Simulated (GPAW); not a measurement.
# The O K excitation threshold of CrCuO2 (R-3m) under uniform strain

For each volume the threshold was computed as E(hole) − E(ground) plus the lowest empty eigenvalue of the hole cell (GPAW, LDA + U, 16-atom cell, total energies on 3×3×3 k points, the eigenvalue on 3×3×3, hole spin-polarised). The values are raw; only their change is used. The threshold is the spectrum's zero, where absorption may be weak, not the visible edge.

| volume | ln(V/V₀) | threshold (eV) |
| --- | --- | --- |
| V × 0.91 | -0.09431 | 526.882 |
| V × 1 | +0.00000 | 526.330 |
| V × 1.03 | +0.02956 | 526.158 |
| V × 1.06 | +0.05827 | ? |

**Question.** Fit a straight line in ln(V/V₀), give its slope, and predict the threshold at V × 1.06.

The means of the given rows are x̄ = -0.02158 and Ē = 526.457 eV. Σ(x − x̄)(E − Ē) = -0.04894 and Σ(x − x̄)² = 0.008371, so the slope is -5.85 eV, and the line passes the given rows within 0.000 eV. At x = +0.05827 it gives 526.457 + (-5.85) × (+0.07985) = 525.990 eV. The run gives 525.990 eV, a miss of -0.000 eV over a total move of -0.892 eV. The slope is the clamped-ion volume deformation potential of the lowest empty level of the hole cell on this mesh (the hole may pull it below the band edge) against the O 1s level, with the hole's relaxation included: the threshold falls by 0.058 eV for 1 % of expansion. The charged cell's image error also scales with the cell's size and isn't taken out.

Wall times in the study that this comes from, which may hold more runs than are used here (GPAW, LDA+U, spin-polarised, CrCuO2, cutoff 500 eV), all on 2 MPI ranks of Arm Neoverse V1, shared host:

| run | atoms | k-mesh | spectrum's k-mesh | empty bands | core hole | wall time |
| --- | --- | --- | --- | --- | --- | --- |
| SCF | 4 | 10×10×10 | – | – | – | 7.8 min |
| core-level spectrum | 16 | 3×3×3 | 3×3×3 | 127 | FCH | 9 min |
| core-level spectrum | 16 | 3×3×3 | 3×3×3 | 117 | FCH | 7.9 min |
| core-level spectrum | 16 | 3×3×3 | 3×3×3 | 130 | FCH | 6.7 min |
| core-level spectrum | 16 | 3×3×3 | 3×3×3 | 133 | FCH | 9 min |

[Hosts, paths, dates, database ids (printed as entryN), source tags and the programs' standing remarks are cut or masked in the printed files.]

[Lists of maxima count a maximum above −3 eV only where it reaches 4 % of the highest in the window and stands out from its surroundings by 2 % of it (1.5 % where it reaches 55 %); shoulders and weaker maxima are passed over, and of the rest the first, up to two pre-edge ones and the few strongest are named.]
